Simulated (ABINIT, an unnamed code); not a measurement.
# A GW chain in ABINIT: ZnGa2S4 (P-42m), part 2 of 3

Aim: the G0W0 gap of ZnGa2S4 (P-42m) on LDA, step by step.

ABINIT 10.8.3; LDA and many-body steps on it, plane waves. Known limits of the many-body steps: not at the basis limit; no spin-orbit coupling; coarse k mesh.

So far. Step 2 (Ground state): The gap is direct, at Γ.

## Step 3: Bands along the symmetry lines

Level of this step: DFT, LDA, plane waves, norm-conserving pseudopotentials (ABINIT).

Levels along a band path, at the cheap level, show where the edges lie and whether the meshes to come will hold them.

run.abi reads:

```
acell 3*1.0 Angstrom
rprim 
  5.194523920000 0.000000000000 0.000000000000
  0.000000000000 5.194523920000 0.000000000000
  0.000000000000 0.000000000000 5.368694140000
ntypat 3
znucl 30 31 16
natom 7
typat 1 2 2 3 3 3 3
xred 
  0.000000000000 0.000000000000 0.000000000000
  0.000000000000 0.500000000000 0.500000000000
  0.500000000000 0.000000000000 0.500000000000
  0.737674620000 0.737674620000 0.244756070000
  0.262325380000 0.262325380000 0.244756070000
  0.262325380000 0.737674620000 0.755243930000
  0.737674620000 0.262325380000 0.755243930000
pp_dirpath "pseudos"
pseudos "Zn.upf, Ga.upf, S.upf"
ecut 45
iscf -2
irdden 1
kptopt 0
nkpt 39
kpt 
  0.00000000 0.00000000 0.00000000
  0.00000000 0.12500000 0.00000000
  0.00000000 0.25000000 0.00000000
  0.00000000 0.37500000 0.00000000
  0.00000000 0.50000000 0.00000000
  0.12500000 0.50000000 0.00000000
  0.25000000 0.50000000 0.00000000
  0.37500000 0.50000000 0.00000000
  0.50000000 0.50000000 0.00000000
  0.37500000 0.37500000 0.00000000
  0.25000000 0.25000000 0.00000000
  0.12500000 0.12500000 0.00000000
  0.00000000 0.00000000 0.00000000
  0.00000000 0.00000000 0.12500000
  0.00000000 0.00000000 0.25000000
  0.00000000 0.00000000 0.37500000
  0.00000000 0.00000000 0.50000000
  0.00000000 0.12500000 0.50000000
  0.00000000 0.25000000 0.50000000
  0.00000000 0.37500000 0.50000000
  0.00000000 0.50000000 0.50000000
  0.12500000 0.50000000 0.50000000
  0.25000000 0.50000000 0.50000000
  0.37500000 0.50000000 0.50000000
  0.50000000 0.50000000 0.50000000
  0.37500000 0.37500000 0.50000000
  0.25000000 0.25000000 0.50000000
  0.12500000 0.12500000 0.50000000
  0.00000000 0.00000000 0.50000000
  0.00000000 0.50000000 0.00000000
  0.00000000 0.50000000 0.12500000
  0.00000000 0.50000000 0.25000000
  0.00000000 0.50000000 0.37500000
  0.00000000 0.50000000 0.50000000
  0.50000000 0.50000000 0.00000000
  0.50000000 0.50000000 0.12500000
  0.50000000 0.50000000 0.25000000
  0.50000000 0.50000000 0.37500000
  0.50000000 0.50000000 0.50000000
istwfk *1
nband 50
nbdbuf 2
tolwfr 1e-08
nstep 40
prtwf 0
prtvol 0
indata_prefix "in"
outdata_prefix "out"
tmpdata_prefix "tmp"
```

Run with:

```sh
$ OMP_NUM_THREADS=1 mpirun -n 4 abinit run.abi > log
```

Numbers of over 12 decimals in the logs are rounded to 6 here.

Log:

```text
.Version 10.8.3 of ABINIT. v10.8.2 released Aug 2026.

 Symmetries : space group P-4 2 m (#111); Bravais tP (primitive tetrag.)
[... echo of the input left out ...]
== DATASET  1 ==================================================================
-   mpi_nproc: 4, omp_nthreads: 1 (-1 if OMP is not activated)

--- !DatasetInfo
iteration_state: {dtset: 1, }
dimensions: {natom: 7, nkpt: 39, mband: 50, nsppol: 1, nspinor: 1, nspden: 1, mpw: 14142, }
cutoff_energies: {ecut:  45.0, pawecutdg:  -1.0, }
electrons: {nelect:   8.60000000E+01, charge:   0.00000000E+00, occopt:   1.00000000E+00, tsmear:   1.00000000E-02, }

 Real(R)+Recip(G) space primitive vectors, cartesian coordinates (Bohr,Bohr^-1):
 R(1)=  9.8162276  0.0000000  0.0000000  G(1)=  0.1018721  0.0000000  0.0000000
 R(2)=  0.0000000  9.8162276  0.0000000  G(2)=  0.0000000  0.1018721  0.0000000
 R(3)=  0.0000000  0.0000000 10.1453616  G(3)=  0.0000000  0.0000000  0.0985672
 Unit cell volume ucvol=  9.7759003E+02 bohr^3
 Angles (23,13,12)=  9.00000000E+01  9.00000000E+01  9.00000000E+01 degrees

 getcut: wavevector=  0.0000  0.0000  0.0000  ngfft=  60  60  64
         ecut(hartree)=     45.000   => boxcut(ratio)=   2.02412

--- Pseudopotential description ------------------------------------------------
- Zn Generated using ONCVPSP code by D. R. Hamann
- 30.00000  20.00000  180309                  znucl, zion, pspdat
12 -1012 2 -1 1296                            pspcod,pspxc,lmax,lloc,mmax
     nproj     2     2     2
  pspatm : epsatm=   26.73031766
         --- l  ekb(1:nproj) -->
             0    2.816464   -1.526266
             1   -4.652122   -1.331242
             2   -6.981448   -2.558296
 pspatm: atomic psp has been read  and splines computed

- Ga Generated using ONCVPSP code by D. R. Hamann
- 31.00000  21.00000  180309                  znucl, zion, pspdat
12 -1012 2 -1 1858                            pspcod,pspxc,lmax,lloc,mmax
     nproj     2     2     2
  pspatm : epsatm=   21.89818218
         --- l  ekb(1:nproj) -->
[...]
pspatm: atomic psp has been read  and splines computed

- S Generated using ONCVPSP code by D. R. Hamann
- 16.00000   6.00000  180309                  znucl, zion, pspdat
12 -1012 2 -1 1132                            pspcod,pspxc,lmax,lloc,mmax
     nproj     2     2     2
  pspatm : epsatm=    8.64647033
         --- l  ekb(1:nproj) -->
[...]
pspatm: atomic psp has been read  and splines computed

--------------------------------------------------------------------------------

================================================================================
 prteigrs : about to open file out_EIG
 Non-SCF case, kpt    1 (  0.00000  0.00000  0.00000), residuals and eigenvalues=
  5.11E-09  5.23E-09  2.67E-09  2.23E-09  1.61E-09  2.58E-09  7.88E-09  2.26E-09
  5.72E-09  1.83E-09  4.32E-09  2.42E-09  8.26E-09  7.70E-09  6.99E-09  2.43E-09
[...]
7.0735E-02  7.4868E-02  7.4868E-02  8.8238E-02  1.0976E-01  1.1909E-01
  1.1909E-01  2.0424E-01  2.0424E-01  2.4156E-01  3.2492E-01  3.4165E-01
[...]
--- !ResultsGS
iteration_state: {dtset: 1, }
comment   : Summary of ground state results
lattice_vectors:
- [  9.8162276,   0.0000000,   0.0000000, ]
- [  0.0000000,   9.8162276,   0.0000000, ]
- [  0.0000000,   0.0000000,  10.1453616, ]
lattice_lengths: [   9.81623,    9.81623,   10.14536, ]
lattice_angles: [ 90.000,  90.000,  90.000, ] # degrees, (23, 13, 12)
lattice_volume:   9.7759003E+02
convergence: {deltae:  0.000E+00, res2:  0.000E+00, residm:  9.989E-09, diffor:  0.000E+00, }
etotal    :  -7.49222985E+02
entropy   :   0.00000000E+00
fermie    :   1.24931977E-01
cartesian_stress_tensor: null
pressure_GPa: null
xred      :
- [  0.0000E+00,   0.0000E+00,   0.0000E+00, Zn]
- [  0.0000E+00,   5.0000E-01,   5.0000E-01, Ga]
- [  5.0000E-01,   0.0000E+00,   5.0000E-01, Ga]
- [  7.3767E-01,   7.3767E-01,   2.4476E-01,  S]
- [  2.6233E-01,   2.6233E-01,   2.4476E-01,  S]
- [  2.6233E-01,   7.3767E-01,   7.5524E-01,  S]
- [  7.3767E-01,   2.6233E-01,   7.5524E-01,  S]
cartesian_forces: null
force_length_stats: {min: null, max: null, mean: null, }

 Integrated electronic density in atomic spheres:
 ------------------------------------------------
 Atom  Sphere_radius  Integrated_density
[...]
================================================================================

 ----iterations are completed or convergence reached----

 Mean square residual over all n,k,spin=   54.516E-10; max=  99.885E-10
 reduced coordinates (array xred) for    7 atoms
[...]
0.262325380000      0.737674620000      0.755243930000
       0.737674620000      0.262325380000      0.755243930000

 cartesian coordinates (angstrom) at end:
    1      0.000000     0.000000     0.000000
    2      0.000000     2.597262     2.684347
    3      2.597262     0.000000     2.684347
    4      3.831868     3.831868     1.314020
    5      1.362655     1.362655     1.314020
    6      1.362655     3.831868     4.054674
    7      3.831868     1.362655     4.054674
 length scales=  1.889726125908  1.889726125908  1.889726125908 bohr
              =  1.000000000000  1.000000000000  1.000000000000 angstroms
 prteigrs : about to open file out_EIG
 Eigenvalues (hartree) for nkpt=  39  k points:
 kpt#   1, nband= 50, wtk=  1.00000, kpt=  0.0000  0.0000  0.0000 (reduced coord)
[...]
kpt#   2, nband= 50, wtk=  1.00000, kpt=  0.0000  0.1250  0.0000 (reduced coord)
[...]
kpt#   3, nband= 50, wtk=  1.00000, kpt=  0.0000  0.2500  0.0000 (reduced coord)
[...]
kpt#  38, nband= 50, wtk=  1.00000, kpt=  0.5000  0.5000  0.3750 (reduced coord)
[...]
0.33997    0.34619
 kpt#  39, nband= 50, wtk=  1.00000, kpt=  0.5000  0.5000  0.5000 (reduced coord)
[...]
-0.09531   -0.08057   -0.02363    0.06481    0.07073    0.07487    0.07487    0.08824
   0.10976    0.11909    0.11909    0.20424    0.20424    0.24156    0.32492    0.34165
   0.34186    0.34368

== END DATASET(S) ==============================================================
================================================================================

 -outvars: echo values of variables after computation  --------
            nband          50
             nkpt          39
          spgroup         111
 [... the other variables as echoed above ...]

 Calculation completed.
```

This step gave:

```yaml
gap: 1.823 eV
k_of_the_valence_top: 0.125, 0.125, 0
k_of_the_conduction_bottom: 0, 0, 0
least_direct_gap: 1.823 eV
```

The gap is 1.823 eV, −0.001 eV from the run before at this level.

The electronic bands at the labelled points (eV, zero at the top of the highest filled band):

```csv
point,band 40,band 41,band 42,band 43,band 44,band 45,band 46,band 47
Γ,-1.54,-0.13,0.00,0.00,1.82,2.67,2.86,3.04
halfway,-1.57,-0.89,-0.52,-0.32,2.89,3.10,3.67,3.86
X,-1.56,-1.55,-1.00,-0.79,3.81,3.86,4.15,4.82
halfway,-1.90,-1.65,-0.54,-0.47,3.87,3.93,4.87,5.15
M,-1.77,-1.40,-0.17,-0.17,3.52,3.52,5.43,6.05
halfway,-1.75,-1.36,-0.82,-0.03,2.93,3.63,4.27,4.35
Γ,-1.54,-0.13,0.00,0.00,1.82,2.67,2.86,3.04
halfway,-2.05,-1.09,-0.29,-0.29,2.69,3.20,3.50,3.89
Z,-1.93,-1.88,-0.62,-0.62,3.37,3.41,4.69,5.11
halfway,-1.74,-1.62,-0.70,-0.58,3.80,4.28,4.40,4.70
R,-1.21,-1.15,-0.67,-0.43,3.97,4.13,4.38,5.21
halfway,-1.12,-0.73,-0.56,-0.37,3.05,3.13,3.91,5.45
A,-1.00,-0.41,-0.16,-0.16,2.16,2.16,3.17,5.44
halfway,-1.51,-1.28,-0.71,-0.39,3.03,3.87,4.37,5.13
Z,-1.93,-1.88,-0.62,-0.62,3.37,3.41,4.69,5.11
jump to X,-1.56,-1.55,-1.00,-0.79,3.81,3.86,4.15,4.82
halfway,-1.46,-1.40,-0.84,-0.64,4.07,4.10,4.79,4.85
R,-1.21,-1.15,-0.67,-0.43,3.97,4.13,4.38,5.21
jump to M,-1.77,-1.40,-0.17,-0.17,3.52,3.52,5.43,6.05
halfway,-1.43,-1.10,-0.16,-0.16,2.90,2.90,4.20,5.80
A,-1.00,-0.41,-0.16,-0.16,2.16,2.16,3.17,5.44
```

## Step 4: Empty states on the mesh, 2×2×2 mesh, 407 bands

The sums over transitions need many empty states on a uniform mesh; this step solves for them.

run.abi reads:

```
acell 3*1.0 Angstrom
rprim 
  5.194523920000 0.000000000000 0.000000000000
  0.000000000000 5.194523920000 0.000000000000
  0.000000000000 0.000000000000 5.368694140000
ntypat 3
znucl 30 31 16
natom 7
typat 1 2 2 3 3 3 3
xred 
  0.000000000000 0.000000000000 0.000000000000
  0.000000000000 0.500000000000 0.500000000000
  0.500000000000 0.000000000000 0.500000000000
  0.737674620000 0.737674620000 0.244756070000
  0.262325380000 0.262325380000 0.244756070000
  0.262325380000 0.737674620000 0.755243930000
  0.737674620000 0.262325380000 0.755243930000
pp_dirpath "pseudos"
pseudos "Zn.upf, Ga.upf, S.upf"
ecut 45
ngkpt 2 2 2
nshiftk 1
shiftk 0 0 0
kptopt 1
chksymbreak 0
iscf -2
irdden 1
istwfk *1
nband 407
nbdbuf 36
tolwfr 1e-09
nstep 60
prtvol 0
indata_prefix "in"
outdata_prefix "out"
tmpdata_prefix "tmp"
```

Log:

```text
.Version 10.8.3 of ABINIT. v10.8.2 released Aug 2026.

 Symmetries : space group P-4 2 m (#111); Bravais tP (primitive tetrag.)
[... echo of the input left out ...]
== DATASET  1 ==================================================================
-   mpi_nproc: 4, omp_nthreads: 1 (-1 if OMP is not activated)

--- !DatasetInfo
iteration_state: {dtset: 1, }
dimensions: {natom: 7, nkpt: 6, mband: 407, nsppol: 1, nspinor: 1, nspden: 1, mpw: 14128, }
cutoff_energies: {ecut:  45.0, pawecutdg:  -1.0, }
electrons: {nelect:   8.60000000E+01, charge:   0.00000000E+00, occopt:   1.00000000E+00, tsmear:   1.00000000E-02, }

 Real(R)+Recip(G) space primitive vectors, cartesian coordinates (Bohr,Bohr^-1):
 R(1)=  9.8162276  0.0000000  0.0000000  G(1)=  0.1018721  0.0000000  0.0000000
 R(2)=  0.0000000  9.8162276  0.0000000  G(2)=  0.0000000  0.1018721  0.0000000
 R(3)=  0.0000000  0.0000000 10.1453616  G(3)=  0.0000000  0.0000000  0.0985672
 Unit cell volume ucvol=  9.7759003E+02 bohr^3
 Angles (23,13,12)=  9.00000000E+01  9.00000000E+01  9.00000000E+01 degrees

 getcut: wavevector=  0.0000  0.0000  0.0000  ngfft=  60  60  64
         ecut(hartree)=     45.000   => boxcut(ratio)=   2.02412

--- Pseudopotential description ------------------------------------------------
- Zn Generated using ONCVPSP code by D. R. Hamann
- 30.00000  20.00000  180309                  znucl, zion, pspdat
12 -1012 2 -1 1296                            pspcod,pspxc,lmax,lloc,mmax
     nproj     2     2     2
  pspatm : epsatm=   26.73031766
         --- l  ekb(1:nproj) -->
             0    2.816464   -1.526266
             1   -4.652122   -1.331242
             2   -6.981448   -2.558296
 pspatm: atomic psp has been read  and splines computed

- Ga Generated using ONCVPSP code by D. R. Hamann
- 31.00000  21.00000  180309                  znucl, zion, pspdat
12 -1012 2 -1 1858                            pspcod,pspxc,lmax,lloc,mmax
     nproj     2     2     2
  pspatm : epsatm=   21.89818218
         --- l  ekb(1:nproj) -->
[...]
pspatm: atomic psp has been read  and splines computed

- S Generated using ONCVPSP code by D. R. Hamann
- 16.00000   6.00000  180309                  znucl, zion, pspdat
12 -1012 2 -1 1132                            pspcod,pspxc,lmax,lloc,mmax
     nproj     2     2     2
  pspatm : epsatm=    8.64647033
         --- l  ekb(1:nproj) -->
[...]
pspatm: atomic psp has been read  and splines computed

--------------------------------------------------------------------------------

================================================================================
 prteigrs : about to open file out_EIG
 Non-SCF case, kpt    1 (  0.00000  0.00000  0.00000), residuals and eigenvalues=
  2.46E-10  1.93E-10  2.71E-10  1.49E-10  1.55E-10  1.64E-10  1.43E-10  1.79E-10
  1.64E-10  4.46E-10  2.97E-10  4.61E-10  4.06E-10  2.65E-10  3.93E-10  3.46E-10
[...]
-5.1115E+00 -5.1115E+00 -4.4372E+00 -3.3166E+00 -3.3165E+00 -3.3162E+00
 -3.3162E+00 -3.3158E+00 -3.3158E+00 -2.7699E+00 -2.7699E+00 -2.7687E+00
 -4.1215E-01 -4.1152E-01 -4.1152E-01 -4.0506E-01 -4.0506E-01 -4.0347E-01
[...]
3.6486E+00  3.6553E+00  3.6553E+00  3.6648E+00  3.6745E+00  3.6746E+00
  3.6894E+00  3.6896E+00  3.7004E+00  3.7020E+00  3.7023E+00  3.7063E+00
  3.7069E+00  3.7112E+00  3.7359E+00  3.7433E+00  3.7482E+00
 prteigrs : prtvol=0 or 1, do not print more k-points.

--- !ResultsGS
iteration_state: {dtset: 1, }
comment   : Summary of ground state results
lattice_vectors:
- [  9.8162276,   0.0000000,   0.0000000, ]
- [  0.0000000,   9.8162276,   0.0000000, ]
- [  0.0000000,   0.0000000,  10.1453616, ]
lattice_lengths: [   9.81623,    9.81623,   10.14536, ]
lattice_angles: [ 90.000,  90.000,  90.000, ] # degrees, (23, 13, 12)
lattice_volume:   9.7759003E+02
convergence: {deltae:  0.000E+00, res2:  0.000E+00, residm:  9.869E-10, diffor:  0.000E+00, }
etotal    :  -7.49222985E+02
entropy   :   0.00000000E+00
fermie    :   1.24931977E-01
cartesian_stress_tensor: null
pressure_GPa: null
xred      :
- [  0.0000E+00,   0.0000E+00,   0.0000E+00, Zn]
- [  0.0000E+00,   5.0000E-01,   5.0000E-01, Ga]
- [  5.0000E-01,   0.0000E+00,   5.0000E-01, Ga]
- [  7.3767E-01,   7.3767E-01,   2.4476E-01,  S]
- [  2.6233E-01,   2.6233E-01,   2.4476E-01,  S]
- [  2.6233E-01,   7.3767E-01,   7.5524E-01,  S]
- [  7.3767E-01,   2.6233E-01,   7.5524E-01,  S]
cartesian_forces: null
force_length_stats: {min: null, max: null, mean: null, }

 Integrated electronic density in atomic spheres:
 ------------------------------------------------
 Atom  Sphere_radius  Integrated_density
[...]
================================================================================

 ----iterations are completed or convergence reached----

 Mean square residual over all n,k,spin=   29.739E-11; max=  98.690E-11
 reduced coordinates (array xred) for    7 atoms
[...]
0.262325380000      0.737674620000      0.755243930000
       0.737674620000      0.262325380000      0.755243930000

 cartesian coordinates (angstrom) at end:
    1      0.000000     0.000000     0.000000
    2      0.000000     2.597262     2.684347
    3      2.597262     0.000000     2.684347
    4      3.831868     3.831868     1.314020
    5      1.362655     1.362655     1.314020
    6      1.362655     3.831868     4.054674
    7      3.831868     1.362655     4.054674
 length scales=  1.889726125908  1.889726125908  1.889726125908 bohr
              =  1.000000000000  1.000000000000  1.000000000000 angstroms
 prteigrs : about to open file out_EIG
 Eigenvalues (hartree) for nkpt=   6  k points:
 kpt#   1, nband=407, wtk=  0.12500, kpt=  0.0000  0.0000  0.0000 (reduced coord)
[...]
3.57518    3.59624    3.60123    3.64124    3.64681    3.64682    3.64862    3.65527
   3.65528    3.66480    3.67449    3.67457    3.68940    3.68963    3.70035    3.70204
   3.70229    3.70626    3.70688    3.71120    3.73589    3.74326    3.74815
 prteigrs : prtvol=0 or 1, do not print more k-points.

== END DATASET(S) ==============================================================
================================================================================

 -outvars: echo values of variables after computation  --------
            nband         407
             nkpt           6
          spgroup         111
 [... the other variables as echoed above ...]

 Calculation completed.
```

This step gave:

- gap: 1.823 eV
- k of the valence top: 0, 0, 0
- k of the conduction bottom: 0, 0, 0
- least direct gap: 1.823 eV
- k points computed: 6
- lowest point of the top converged band, above the valence top: 90.9356 eV

On this mesh the gap is 1.823 eV.

## Step 5: Screening, 2×2×2 mesh, 371 bands, screening to 217.7 eV

The RPA dielectric matrix is built and inverted for each q.

This step: RPA screening on LDA, plane waves, norm-conserving pseudopotentials.

run.abi: that of step 4 with these lines changed.

```diff
@@ -25,10 +25,11 @@
 chksymbreak 0
-iscf -2
-irdden 1
 istwfk *1
-nband 407
-nbdbuf 36
-tolwfr 1e-09
-nstep 60
-prtvol 0
+occopt 1
+irdwfk 1
+optdriver 3
+nband 371
+ecuteps 8
+inclvkb 2
+awtr 1
+symchi 1
 indata_prefix "in"
```

Log:

```text
.Version 10.8.3 of ABINIT. v10.8.2 released Aug 2026.

 Symmetries : space group P-4 2 m (#111); Bravais tP (primitive tetrag.)
[... echo of the input left out ...]
== DATASET  1 ==================================================================
-   mpi_nproc: 4, omp_nthreads: 1 (-1 if OMP is not activated)

--- !DatasetInfo
iteration_state: {dtset: 1, }
dimensions: {natom: 7, nkpt: 6, mband: 371, nsppol: 1, nspinor: 1, nspden: 1, mpw: 14128, }
cutoff_energies: {ecut:  45.0, pawecutdg:  -1.0, }
electrons: {nelect:   8.60000000E+01, charge:   0.00000000E+00, occopt:   1.00000000E+00, tsmear:   1.00000000E-02, }

 SCREENING: Calculation of the susceptibility and dielectric matrices

 Based on a program developped by R.W. Godby, V. Olevano, G. Onida, and L. Reining.
 Incorporated in ABINIT by V. Olevano, G.-M. Rignanese, and M. Torrent.
.Using double precision arithmetic ; gwpc =  8

[... cell and pseudopotentials left out ...]
--------------------------------------------------------------------------------

 ==== K-mesh for the wavefunctions ====
 Number of points in the irreducible wedge :     6
[... list of points left out ...]
 Together with  8 symmetry operations and time-reversal symmetry
 yields     8 points in the full Brillouin Zone.

 ==== Q-mesh for the screening function ====
 Number of points in the irreducible wedge :     6
[... list of points left out ...]
 Together with  8 symmetry operations and time-reversal symmetry
 yields     8 points in the full Brillouin Zone.

 setmesh: FFT mesh size selected  =    45x   45x   45
          total number of points  =        91125

 vcoul_init : cutoff-mode = AUXILIARY_FUNCTION
 q-points for optical limit:   1
     1)      0.000010    0.000020    0.000030

- screening: taking advantage of time-reversal symmetry
- Maximum band index for partially occupied states nbvw = 43
- Remaining bands to be divided among processors   nbcw = 328
- Number of bands treated by each node ~82

 Number of electrons calculated from density =   86.0000; Expected =   86.0000
 average of density, n =  0.087971
 r_s =    1.3948
 omega_plasma =   28.6106 [eV]

 calculating chi0 at frequencies [eV] :
  1    0.000000E+00    0.000000E+00
  2    0.000000E+00    2.861057E+01

--------------------------------------------------------------------------------
  q-point number  1        q = ( 0.000000, 0.000000, 0.000000) [r.l.u.]
--------------------------------------------------------------------------------
[... chi0 elements left out ...]
 For q-point:  0.000010 0.000020 0.000030
  dielectric constant =   9.4814
  dielectric constant without local fields =  10.7749

  Average fulfillment of the sum rule on Im[epsilon] for q-point    1 :     50.85  [%]
[... wings left out ...]
  q-point number  2        q = ( 0.500000, 0.000000, 0.000000) [r.l.u.]
--------------------------------------------------------------------------------
[... chi0 elements left out ...]
  Average fulfillment of the sum rule on Im[epsilon] for q-point    2 :     53.25  [%]

 [... 4 further q-points ...]
```

Numbers from this step:

| Item | Value |
| --- | --- |
| ε∞ with local fields, on this mesh, along the program's q direction | 9.481 |
| the same without local fields | 10.77 |
| plasma frequency | 28.61 eV |
| plane waves in the screening matrix | 1045 |

Local fields lower ε∞ by 12 %. On a Γ-centred mesh this coarse the value itself is usually too large, while a short band sum pulls it down.

[end of part 2 of 3]

[Paths, hosts, dates, memory and timing lines, banners, echoed tables and standing remarks are left out of the program output.]

[Logs are printed without paths, hosts, clocks, repeated set-up lines and the standing remarks that a program may print on its own settings, such as how far it seeks lower states.]

[Runs of the session that timed out or met a known fault of the program may be left out.]

[Hosts, paths, dates, database ids (printed as entryN), source tags and the programs' standing remarks are cut or masked in the printed files.]

[G0W0 gaps are taken among the corrected bands and points alone; a level outside them can change the order at an edge.]

[Where the unnamed code stands beside ABINIT at settings called matched, ABINIT's density can come from a denser mesh and the files from another edition; pairs whose starting gaps differed by over 0.03 eV were left out, so agreement reads better than it is.]
